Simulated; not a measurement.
## Do the potentials matter for GW? SiO2 (Fddd) at Γ

How far do the atomic datasets move the G0W0 levels of SiO2 (Fddd)?

Method: G0W0 on LDA, plane waves, several kinds of atomic data.

## 1. Set-up

Symmetry: Fddd, No. 70, orthorhombic system. Conventional cell: a = 4.719 Å, b = 9.433 Å, c = 14.726 Å, α = 90.00°, β = 90.00°, γ = 90.00°. Nearest to Si lie 4 O at 1.60 to 1.62 Å. Nearest to O lie 2 Si at 1.60 Å. O has 2 Si at 1.62 Å nearest. Farther neighbours and most contacts between anions are not listed.

The cell and positions are those that the Materials Project relaxed with its own functionals (PBE, PBE+U or r2SCAN), kept fixed.

## 2. PAW set soft_1 data

Now the one-shot GW correction: screening in the RPA, then the self-energy of the levels asked for. This step takes PAW set soft_1 files.

This step: G0W0 on LDA, plane waves, PAW; PAW set soft_1.

Input file input.yaml:

```yaml
crystal:
  lattice:
    - [0.0, 4.71625711, 7.3627753715]
    - [2.3595806657, 0.0, 7.3627753715]
    - [2.3595806657, 4.71625711, 0.0]
  atoms:
    - { symbol: Si, position: [0.56323108, 0.56323108, 0.93676892] }
    - { symbol: Si, position: [0.31323108, 0.31323108, 0.68676892] }
    - { symbol: Si, position: [0.68676892, 0.68676892, 0.31323108] }
    - { symbol: Si, position: [0.93676892, 0.93676892, 0.56323108] }
    - { symbol: O, position: [0.625, 0.125, 0.625] }
    - { symbol: O, position: [0.625, 0.625, 0.125] }
    - { symbol: O, position: [0.625, 0.625, 0.625] }
    - { symbol: O, position: [0.125, 0.625, 0.625] }
    - { symbol: O, position: [0.1865604, 0.8134396, 0.1865604] }
    - { symbol: O, position: [0.8134396, 0.1865604, 0.8134396] }
    - { symbol: O, position: [0.4365604, 0.0634396, 0.4365604] }
    - { symbol: O, position: [0.0634396, 0.4365604, 0.0634396] }
kpoints:
  mp_grid: { grid: [2, 2, 2] }
hamiltonian:
  xc: lda
  pseudopotentials: { kind: paw, paw: { folder: soft_1 }, xc_functional: pbe }
scf:
  occupations: { method: fixed }
gw:
  n_empty_bands: 683
  ecut_chi: 150.0
  qp_bands: [v6, c3]
  qp_kpoints: [[0, 0, 0]]
  screening: { model: contour_deformation }
```

Command:

```
dft run input.yaml --threads 2 --pin off --max-ram 92160MiB --backend cuda --events-out ev --progress --plain --runs-dir out --devices 1 --max-vram 13GiB
```

Numbers of over 12 decimals in the logs are rounded to 6 here.

What it wrote:

```text
GPUs: using 1 of 1 available (devices: 1).
Engine: dft, x86_64-unknown-linux-gnu
Pseudopotentials: kind: paw
Pseudopotential: Si, paw, valence charge 4, recommended cutoff 420 eV (normal), soft_1/Si.paw
Pseudopotential: O, paw, valence charge 6, recommended cutoff 420 eV (normal), soft_1/O.paw
Functional definition: SPW92
  exchange = slater_x
  correlation = pw_c
device memory: the entry about to start is reckoned to put 2.7 GiB on a device that reports 52.3 GiB free (of which the cap on the GPU budget leaves the run 13.0 GiB)
GPU FFT provider: cuFFT
GPU libraries: cuBLAS 13.8.2, cuFFT 12.4.0, cuSOLVER 12.3.4
Crystal: 12 atoms, lattice volume = 163.872 Å³
Basis set: ecut = 420 eV, 3169 PW (Γ)
Bands: 44, of which v1, the nominal top of the filled ones, is band 32 counted from 1 (31 counted from 0)
Symmetry: 8 space group operations
Space group: Fddd (ITA 70), of the structure as read, at distance tolerance 5.5e-5 Å
k-points: 5 of 8
Non-local potential: Si, projectors of the file, l = 0: 2, l = 1: 2, l = 2: 1
Non-local potential: O, projectors of the file, l = 0: 2, l = 1: 2, l = 2: 1
PAW form: soft (Blöchl's): semilocal exchange-correlation on the pseudo side does not see the compensation charge
PAW frozen core: Si, regenerated for the run's functional, and the local potential with it (the file was generated under x = pbe(κ = 0.804, μ = 0.219515), c = pbe(β = 0.066725))
PAW frozen core: O, regenerated for the run's functional, and the local potential with it (the file was generated under x = pbe(κ = 0.804, μ = 0.219515), c = pbe(β = 0.066725))
PAW one-centre angular grid: Si, 110 points (default); XC on 64 Gauss nodes
PAW one-centre angular grid: O, 110 points (default); XC on 64 Gauss nodes
Initial density: superposition of atomic densities (chi_scale 0.1, normalization cell, long waves kept (reshape's long-wave potential 0.01 eV rms))
Initial wavefunctions: pseudopotential atomic-orbital guess
GPU buffer pool allocated for 116640 grid points (all kernels)
GPU transforms: local potential and band sums: pruned to the plane-wave sphere, on 60×54×36
Functional: x = slater, c = lda
SCF iter   1: F=—  HF=-6897.260120 eV  |F-HF|=—  |Δ(HF+E_count)|=         —  Δρ=1.22e-1  dr2=2.18e1  ethr=3.10e-3  ⟨swp⟩=4.8  Hψ=916  notcnv=0  defer=40
preconditioner: auto → Resta (q_TF=auto, 2.333 Å⁻¹)  ε∞=2.7  [insulator: Δε(μ)=7.136 eV  Ē_g=17.923 eV  n_scr=30 (ndim 8)  ℏωp=23.2 eV  f_vac=0.049  ε∞_Penn≈2.7]
SCF iter   2: F=—  HF=-6891.026337 eV  |F-HF|=—  |Δ(HF+E_count)|=    6.23e0  Δρ=4.14e-2  dr2=1.16e0  ethr=3.10e-3  ⟨swp⟩=3.6  Hψ=563  notcnv=0  defer=42
SCF iter   3: F=—  HF=-6890.768617 eV  |F-HF|=—  |Δ(HF+E_count)|=   2.58e-1  Δρ=1.97e-2  dr2=3.59e-1  ethr=1.81e-3  ⟨swp⟩=1.8  Hψ=204  notcnv=0  defer=49
SCF iter   4: F=—  HF=-6890.685915 eV  |F-HF|=—  |Δ(HF+E_count)|=   8.27e-2  Δρ=1.57e-3  dr2=3.58e-3  ethr=5.61e-4  ⟨swp⟩=2.6  Hψ=341  notcnv=0  defer=49
SCF iter   5: F=—  HF=-6890.688370 eV  |F-HF|=—  |Δ(HF+E_count)|=   2.46e-3  Δρ=1.40e-3  dr2=2.26e-3  ethr=5.60e-6  ⟨swp⟩=2.4  Hψ=410  notcnv=0  defer=50
SCF iter   6: F=—  HF=-6890.687896 eV  |F-HF|=—  |Δ(HF+E_count)|=   4.74e-4  Δρ=2.68e-4  dr2=8.96e-5  ethr=3.53e-6  ⟨swp⟩=2.0  Hψ=326  notcnv=0  defer=50
SCF iter   7: F=—  HF=-6890.687920 eV  |F-HF|=—  |Δ(HF+E_count)|=   2.42e-5  Δρ=5.09e-5  dr2=3.08e-6  ethr=1.40e-7  ⟨swp⟩=2.0  Hψ=328  notcnv=0  defer=47
SCF iter   8: F=—  HF=-6890.687922 eV  |F-HF|=—  |Δ(HF+E_count)|=   2.04e-6  Δρ=8.51e-6  dr2=1.07e-7  ethr=4.81e-9  ⟨swp⟩=2.2  Hψ=355  notcnv=0  defer=47
SCF iter   9: F=-6890.687922 eV  HF=-6890.687922 eV  |F-HF|=2.69e-9  |Δ(HF+E_count)|=   7.23e-8  Δρ=1.09e-6  dr2=3.65e-9  ethr=1.56e-10  ⟨swp⟩=14.4  Hψ=1183  notcnv=0
SCF 1 converged in 9 iterations: F = -6890.687922 eV  dr2 = 3.65e-9
[...]
device memory: the entry about to start is reckoned to put 3.3 GiB on a device that reports 50.1 GiB free (of which the cap on the GPU budget leaves the run 13.0 GiB)
NSCF: frozen V_eff on 5 k-points
[...]
device memory: the entry about to start is reckoned to put 4.1 GiB on a device that reports 49.4 GiB free (of which the cap on the GPU budget leaves the run 13.0 GiB)
NSCF: frozen V_eff on 5 k-points
G₀W₀ screening: q 1/5
[... further progress lines ...]
device memory: the entry about to start is reckoned to put 1.1 GiB on a device that reports 47.9 GiB free (of which the cap on the GPU budget leaves the run 13.0 GiB)
NSCF: frozen V_eff on 1 k-points
device memory: the entry about to start is reckoned to put 1.1 GiB on a device that reports 48.0 GiB free (of which the cap on the GPU budget leaves the run 13.0 GiB)
NSCF: frozen V_eff on 1 k-points
SCF converged after 9 iterations
Free energy (F): -6890.687922 eV
Harris-Foulkes:  -6890.687922 eV  (|F-HF|=2.69e-9)
Internal energy: -6890.687922 eV  (E = F + TS)
E sigma→0 (E₀):  -6890.687922 eV
Fermi energy:    1.449274 eV
--- Per-component energies (eV) ---
  E_band       = -345.262160
  E_kinetic    = 1546.720415
  E_local      = -4240.364750  (includes V_loc(G=0)·N_el)
  E_nonlocal   = 528.946504
  E_hartree    = 1558.420410
  E_xc         = -789.606861
  E_vxc        = -919.863735  (∫ρ·V_xc dr)
  E_paw        = -3165.265344  (= ΣΔE_a)
  E_vpaw       = -377.548704  (= ΣTr[D̂ρ^β])
  E_aug_tail   = 0.006886  (compensation charges beyond the density's cutoff)
  E_ewald      = -2330.657877
  E_core_change = 1.112695  (= ΣΔE_core)
  E_smearing   = -0.000000  (= −TS)
  E_closure    = 0.000000  (closes the sum)
  Σ components = -6890.687922   (vs F -6890.687922, Δ=0.00e0)
--- Band table (eV; the first three rows and the last of 5) ---
  k-point 0: bands = [... 28 lower, 0.8092, 1.0113, 1.4136, 1.4493, 6.9821, 9.5140, 9.5650, 9.9044, ... 8 higher]
  k-point 1: bands = [... 28 lower, 0.8305, 0.8759, 1.1269, 1.1876, 9.4077, 9.9777, 10.2065, 10.7007, ... 8 higher]
  k-point 2: bands = [... 28 lower, 0.5444, 0.5444, 1.3301, 1.3301, 9.4746, 9.4746, 10.2290, 10.2290, ... 8 higher]
  k-point 4: bands = [... 28 lower, 0.8171, 0.8171, 1.2846, 1.2846, 8.1268, 8.1268, 10.0027, 10.0027, ... 8 higher]
--- G₀W₀: contour deformation, 6 samples at zero and on the imaginary axis and 1 off it, 8 q-points, 683 empty bands' worth ---
  eigenvalues of the whole cell's RPA ε∞ on this k-mesh (on a slab, of 1 + 4πα/V) = 2.3064, 2.3185, 2.3409; static W/v taken at q = 0 is 0.430369
  bands read: the sum over 715 bands ends inside a degenerate multiplet in 3 slots, whose members it reads at an even weight; the widest, k=2: bands 715 to 716 (counted from 1) at 1/2 each
    ik  band        ε_KS         Σx   Σc(E_QP)       V_xc       Z   E_QP_lin       E_QP  E_QP is
     0    27      0.2666   -25.8719     4.2249   -19.8163  0.7982    -1.5964    -1.5640  root
     0    28      0.6721   -25.5827     4.0847   -19.7174  0.8001    -1.1384    -1.1084  root
     0    29      0.8092   -26.4061     4.1037   -20.5496  0.8016    -0.9711    -0.9436  root
     0    30      1.0113   -26.6246     4.1559   -20.7253  0.8005    -0.7591    -0.7320  root
     0    31      1.4136   -26.9779     4.1001   -21.2000  0.8014    -0.2882    -0.2641  root
     0    32      1.4493   -26.6321     4.0995   -20.8382  0.8011    -0.2701    -0.2451  root
     0    33      6.9821    -6.9023    -3.4077   -11.7602  0.8657     8.4440     8.4323  root
     0    34      9.5140    -6.0719    -3.9779   -11.8404  0.8601    11.3252    11.3046  root
     0    35      9.5650    -5.5525    -3.9547   -11.2716  0.8616    11.3495    11.3294  root
```

Run time: 15 s. Hardware: 1 × NVIDIA H100 80GB HBM3 (shared by 6 runs) with 2 threads of AMD EPYC 7R13 (Zen 3), shared host; peak memory 1.5 GiB; 14 s of CPU time.

Reading the cycles: dr2 is the Hartree energy of the density residual (eV), the measure of convergence; HF is the Harris–Foulkes estimate of the energy, which meets the free energy F at convergence.

This step gave:

| Property | Result |
| --- | --- |
| bands summed | 715 |
| RPA ε∞ on this mesh (eigenvalues) | 2.306, 2.318, 2.341 |
| plane waves in the screening matrix | 699 |
| q-points in the mesh | 8 |
| least direct G0W0 gap on the computed points | 8.677 eV |

## 3. Hard PAW data

This step: G0W0 on LDA, plane waves, PAW.

Changes to input.yaml since step 2:

```diff
@@ -22,3 +22,3 @@
   xc: lda
-  pseudopotentials: { kind: paw, paw: { folder: soft_1 }, xc_functional: pbe }
+  pseudopotentials: { kind: paw, source: dft }
 scf:
```

What it wrote:

```text
GPUs: using 1 of 1 available (devices: 1).
[...]
GPU FFT provider: cuFFT
GPU libraries: cuBLAS 13.8.2, cuFFT 12.4.0, cuSOLVER 12.3.4
Crystal: 12 atoms, lattice volume = 163.872 Å³
Basis set: ecut = 930 eV, 10581 PW (Γ)
Bands: 44, of which v1, the nominal top of the filled ones, is band 32 counted from 1 (31 counted from 0)
[... 1 set-up line left out ...]
[...]
k-points: 5 of 8
[...]
GPU buffer pool allocated for 540000 grid points (all kernels)
[...]
SCF iter   1: F=—  HF=-6897.377449 eV  |F-HF|=—  |Δ(HF+E_count)|=         —  Δρ=1.25e-1  dr2=2.23e1  ethr=3.10e-3  ⟨swp⟩=5.4  Hψ=1038  notcnv=0  defer=48
[...]
SCF iter   8: F=-6890.443741 eV  HF=-6890.443741 eV  |F-HF|=7.42e-8  |Δ(HF+E_count)|=   3.01e-6  Δρ=6.65e-6  dr2=7.20e-8  ethr=1.56e-10  ⟨swp⟩=15.4  Hψ=1415  notcnv=0
SCF 1 converged in 8 iterations: F = -6890.443741 eV  dr2 = 7.20e-8
[...]
NSCF: frozen V_eff on 5 k-points
[...]
G₀W₀ screening: q 1/5
[... further progress lines ...]
[...]
SCF converged after 8 iterations
Free energy (F): -6890.443741 eV
[...]
Internal energy: -6890.443741 eV  (E = F + TS)
E sigma→0 (E₀):  -6890.443741 eV
Fermi energy:    1.467773 eV
[...]
--- Band table (eV; the first three rows and the last of 5) ---
  k-point 0: bands = [... 28 lower, 0.8262, 1.0286, 1.4318, 1.4678, 7.0037, 9.5245, 9.5749, 9.9236, ... 8 higher]
  k-point 1: bands = [... 28 lower, 0.8476, 0.8931, 1.1442, 1.2051, 9.4285, 9.9979, 10.2161, 10.7118, ... 8 higher]
  k-point 2: bands = [... 28 lower, 0.5600, 0.5600, 1.3485, 1.3485, 9.4972, 9.4972, 10.2475, 10.2475, ... 8 higher]
  k-point 4: bands = [... 28 lower, 0.8341, 0.8341, 1.3028, 1.3028, 8.1486, 8.1486, 10.0159, 10.0159, ... 8 higher]
[...]
0    27      0.2836   -25.8455     4.1880   -19.7924  0.7981    -1.6152    -1.5814  root
     0    28      0.6885   -25.5623     4.0477   -19.6984  0.8000    -1.1589    -1.1276  root
     0    29      0.8262   -26.3843     4.0632   -20.5300  0.8015    -0.9937    -0.9649  root
     0    30      1.0286   -26.6232     4.1165   -20.7202  0.8004    -0.7865    -0.7579  root
     0    31      1.4318   -26.9762     4.0582   -21.1951  0.8013    -0.3167    -0.2912  root
     0    32      1.4678   -26.6335     4.0594   -20.8347  0.8011    -0.2981    -0.2717  root
     0    33      7.0037    -6.8978    -3.4063   -11.7544  0.8658     8.4657     8.4540  root
     0    34      9.5245    -5.9566    -3.9998   -11.7556  0.8599    11.3445    11.3236  root
     0    35      9.5749    -5.4325    -3.9784   -11.1866  0.8614    11.3710    11.3506  root
```

It took 20 s on 1 × NVIDIA H100 80GB HBM3 (shared by 6 runs) with 2 threads; peak memory 2.3 GiB; 21 s of CPU time.

Numbers from this step:

- bands summed: 715
- RPA ε∞ on this mesh (eigenvalues): 2.304, 2.316, 2.338
- plane waves in the screening matrix: 699
- q-points in the mesh: 8
- least direct G0W0 gap on the computed points: 8.726 eV

## 4. Norm-conserving data

This step: G0W0 on LDA, plane waves, norm-conserving pseudopotentials.

Changes to input.yaml since step 3:

```diff
@@ -22,3 +22,3 @@
   xc: lda
-  pseudopotentials: { kind: paw, source: dft }
+  pseudopotentials: { kind: nc }
 scf:
```

What it wrote:

```text
GPUs: using 1 of 1 available (devices: 1).
[...]
GPU FFT provider: cuFFT
GPU libraries: cuBLAS 13.8.2, cuFFT 12.4.0, cuSOLVER 12.3.4
Crystal: 12 atoms, lattice volume = 163.872 Å³
Basis set: ecut = 1142.878222 eV, 14363 PW (Γ)
Bands: 44, of which v1, the nominal top of the filled ones, is band 32 counted from 1 (31 counted from 0)
[... 1 set-up line left out ...]
[...]
k-points: 5 of 8
[...]
0    30      1.0199   -26.7037     4.1388   -20.7787  0.8006    -0.7947    -0.7662  root
     0    31      1.4189   -27.0582     4.0817   -21.2529  0.8015    -0.3302    -0.3048  root
     0    32      1.4575   -26.7108     4.0810   -20.8899  0.8012    -0.3088    -0.2824  root
     0    33      7.0354    -6.9435    -3.4006   -11.8052  0.8660     8.5083     8.4965  root
     0    34      9.5418    -6.0685    -3.9774   -11.8467  0.8606    11.3634    11.3426  root
     0    35      9.5863    -5.5522    -3.9555   -11.2826  0.8621    11.3814    11.3611  root
[key lines of the parts left out:]
SCF converged after 9 iterations
Free energy (F): -4074.656142 eV
Fermi energy:    1.457468 eV
```

The job ended after 24 s (1 × NVIDIA H100 80GB HBM3 (shared by 6 runs) with 2 threads; peak memory 2.5 GiB; 30 s of CPU time).

Numbers from this step:

```
bands summed                                 : 715
RPA ε∞ on this mesh (eigenvalues)            : 2.294, 2.307, 2.328
plane waves in the screening matrix          : 699
least direct G0W0 gap on the computed points : 8.779 eV
```

## 5. All-electron data

This step: G0W0 on LDA, plane waves, all-electron datasets made for the crystal.

Changes to input.yaml since step 4:

```diff
@@ -22,3 +22,3 @@
   xc: lda
-  pseudopotentials: { kind: nc }
+  pseudopotentials: { kind: all_electron }
 scf:
```

What it wrote:

```text
GPUs: using 1 of 1 available (devices: 1).
[...]
GPU FFT provider: cuFFT
GPU libraries: cuBLAS 13.8.2, cuFFT 12.4.0, cuSOLVER 12.3.4
Crystal: 12 atoms, lattice volume = 163.872 Å³
Basis set: ecut = 2640 eV, 50529 PW (Γ)
Bands: 72, of which v1, the nominal top of the filled ones, is band 60 counted from 1 (59 counted from 0)
[... 1 set-up line left out ...]
[...]
k-points: 5 of 8
[...]
0    58      1.8650   -26.6347     4.1239   -20.7318  0.8013     0.0579     0.0860  root
     0    59      2.2681   -26.9864     4.0672   -21.2046  0.8021     0.5286     0.5536  root
     0    60      2.3034   -26.6394     4.0681   -20.8411  0.8019     0.5473     0.5733  root
     0    61      7.8411    -6.9070    -3.4382   -11.7630  0.8665     9.2700     9.2590  root
     0    62     10.3614    -6.0507    -4.0434   -11.8212  0.8611    12.1074    12.0885  root
     0    63     10.4108    -5.5297    -4.0216   -11.2516  0.8625    12.1295    12.1111  root
[key lines of the parts left out:]
SCF converged after 9 iterations
Free energy (F): -47764.723718 eV
Fermi energy:    2.303417 eV
```

Wall time 52 s (1 × NVIDIA H100 80GB HBM3 (shared by 6 runs) with 2 threads); peak memory 6.7 GiB.

Numbers from this step:

```
bands summed                                 : 743
RPA ε∞ on this mesh (eigenvalues)            : 2.316, 2.330, 2.353
plane waves in the screening matrix          : 699
least direct G0W0 gap on the computed points : 8.686 eV
```

## 6. The levels at Γ

LDA levels at Γ, in eV from the top filled level at Γ, which need not be the valence top:

| band | PAW set soft_1 | hard PAW | norm-conserving | all-electron |
| --- | --- | --- | --- | --- |
| v6 | -1.183 | -1.184 | -1.184 | -1.184 |
| v5 | -0.777 | -0.779 | -0.778 | -0.780 |
| v4 | -0.640 | -0.642 | -0.647 | -0.641 |
| v3 | -0.438 | -0.439 | -0.438 | -0.438 |
| v2 | -0.036 | -0.036 | -0.039 | -0.035 |
| v1 | 0.000 | 0.000 | 0.000 | 0.000 |
| c1 | 5.533 | 5.536 | 5.578 | 5.538 |
| c2 | 8.065 | 8.057 | 8.084 | 8.058 |
| c3 | 8.116 | 8.107 | 8.129 | 8.107 |

G0W0 levels at Γ, in eV from the top filled level at Γ, which need not be the valence top:

| band | PAW set soft_1 | hard PAW | norm-conserving | all-electron |
| --- | --- | --- | --- | --- |
| v6 | -1.319 | -1.310 | -1.317 | -1.321 |
| v5 | -0.863 | -0.856 | -0.859 | -0.866 |
| v4 | -0.699 | -0.693 | -0.704 | -0.701 |
| v3 | -0.487 | -0.486 | -0.484 | -0.487 |
| v2 | -0.019 | -0.020 | -0.022 | -0.020 |
| v1 | 0.000 | 0.000 | 0.000 | 0.000 |
| c1 | 8.677 | 8.726 | 8.779 | 8.686 |
| c2 | 11.550 | 11.595 | 11.625 | 11.515 |
| c3 | 11.575 | 11.622 | 11.643 | 11.538 |

Times are wall times on 1 × NVIDIA H100 80GB HBM3 (shared by 6 runs) with 2 threads of AMD EPYC 7R13 (Zen 3), shared host, good to a factor of about two.

| data | cutoff (eV) | plane waves | electrons | time | host memory (GiB) |
| --- | --- | --- | --- | --- | --- |
| PAW set soft_1 | 420 | 3169 | 64.0 | 15 s | 1.5 |
| hard PAW | 930 | 10581 | 64.0 | 20 s | 2.3 |
| norm-conserving | 1143 | 14363 | 64.0 | 24 s | 2.5 |
| all-electron | 2640 | 50529 | 120.0 | 52 s | 6.7 |

## 7. What came out

| Quantity | Value |
| --- | --- |
| PAW set soft_1 | direct gap at Γ 8.68 eV (start 5.53 eV) |
| hard PAW | direct gap at Γ 8.73 eV (start 5.54 eV) |
| norm-conserving | direct gap at Γ 8.78 eV (start 5.58 eV) |
| all-electron | direct gap at Γ 8.69 eV (start 5.54 eV) |
| settings | 2×2×2 mesh, 683 empty bands, screening to 150 eV |

**Reading.** Against the all-electron run, the direct G0W0 gap at Γ differs by −0.01 eV (PAW set soft_1), +0.04 eV (hard PAW) and +0.09 eV (norm-conserving), and the starting gap by −0.005, −0.002 and +0.04 eV. The largest difference in any level is +0.11 eV, for c2 on norm-conserving data. All runs share mesh, empty bands and screening cutoff, which are modest; harder data converge more slowly in bands, so part of the differences is basis error.

[Paths, hosts, dates, memory and timing lines, banners, echoed tables and standing remarks are left out of the program output.]

[Logs are printed without paths, hosts, clocks, repeated set-up lines and the standing remarks that a program may print on its own settings, such as how far it seeks lower states.]

[Runs of the session that timed out or met a known fault of the program may be left out.]

[Cells called generated may have been cut or substituted from an entry of the Crystallography Open Database or the Materials Project.]

[Hosts, paths, dates, database ids (printed as entryN), source tags and the programs' standing remarks are cut or masked in the printed files.]
